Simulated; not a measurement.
# BP (F-43m): ε∞ along the axis against strain, fitted and tested on a withheld row

System: BP (F-43m), 1 B and 1 P in the cell. From the study “BP (F-43m): modes against uniaxial strain along [001]”.

Method: DFT LDA, scalar-relativistic, plane waves, PAW; PAW set soft_1. Settings shared by all rows: cutoff 420 eV. The PAW files were made for PBE; the program adapts parts of them to the functional of the run, but their partial waves stay those of PBE, an approximation that was not tested in this session. Only the zone centre was solved, so an instability at another wavevector cannot show here.

Stress is positive in compression; energies are extrapolated to zero smearing, and E0 is that at rest; the edges not held and the atoms are relaxed in each cell.

Results; the value marked ? is withheld:

```
strain (%)  ε∞ along the axis
        -4             8.7552
        -3             8.8505
        -2             8.9539
        -1             9.0652
         0             9.1841
         1             9.3107
         2             9.4447
         3             9.5862
         4                  ?
```

Q: Choose a law, fit it, and give the withheld ε∞ along the axis (strain = 4 %).

**Law.** No simple law fixes how ε∞ follows the strain; it is smooth while the state stays the same, so a cubic is fitted. In symbols, ε∞ = c0 + c1 x + c2 x² + c3 x³, x in %.

**Fit.** Least squares on 8 rows gives c0 = 9.18411, c1 = 0.122793, c2 = 0.0038061 and c3 = -2.0960e-5.

```
strain (%)  computed      fit  computed − fit
        -4    8.7552  8.75518         0.00002
        -3    8.8505  8.85055        -0.00005
        -2    8.9539  8.95392        -0.00002
        -1    9.0652  9.06514         0.00006
         0    9.1841  9.18411        -0.00001
         1    9.3107  9.31069         0.00001
         2    9.4447  9.44475        -0.00005
         3    9.5862  9.58618         0.00002
```

At zero strain ε∞ changes by 1.34 % for each percent of strain.

**Prediction.** At strain = 4 % the law predicts 9.73484. The computed value is 9.7349, within one unit of its last digit of the prediction. The row lies beyond the fitted rows, so this is an extrapolation. The miss is of the size of the rounding of the printed values.

Measured cost of this study's runs, whether or not they are used above (LDA, BP, 2 atoms, cutoff 420 eV), all on 4 threads of Arm Neoverse V2, shared host:

| run | k-mesh | runs | wall time |
| --- | --- | --- | --- |
| cell relaxation | 10×10×10 | 1 | 1.9 s |
| cell relaxation | 12×12×12 | 9 | 1.8 to 3.9 s each |
| DFPT phonons | 12×12×12 | 9 | 8.8 to 31 s each |

[Logs are printed without paths, hosts, clocks, repeated set-up lines and the standing remarks that a program may print on its own settings, such as how far it seeks lower states.]

[Hosts, paths, dates, database ids (printed as entryN), source tags and the programs' standing remarks are cut or masked in the printed files.]
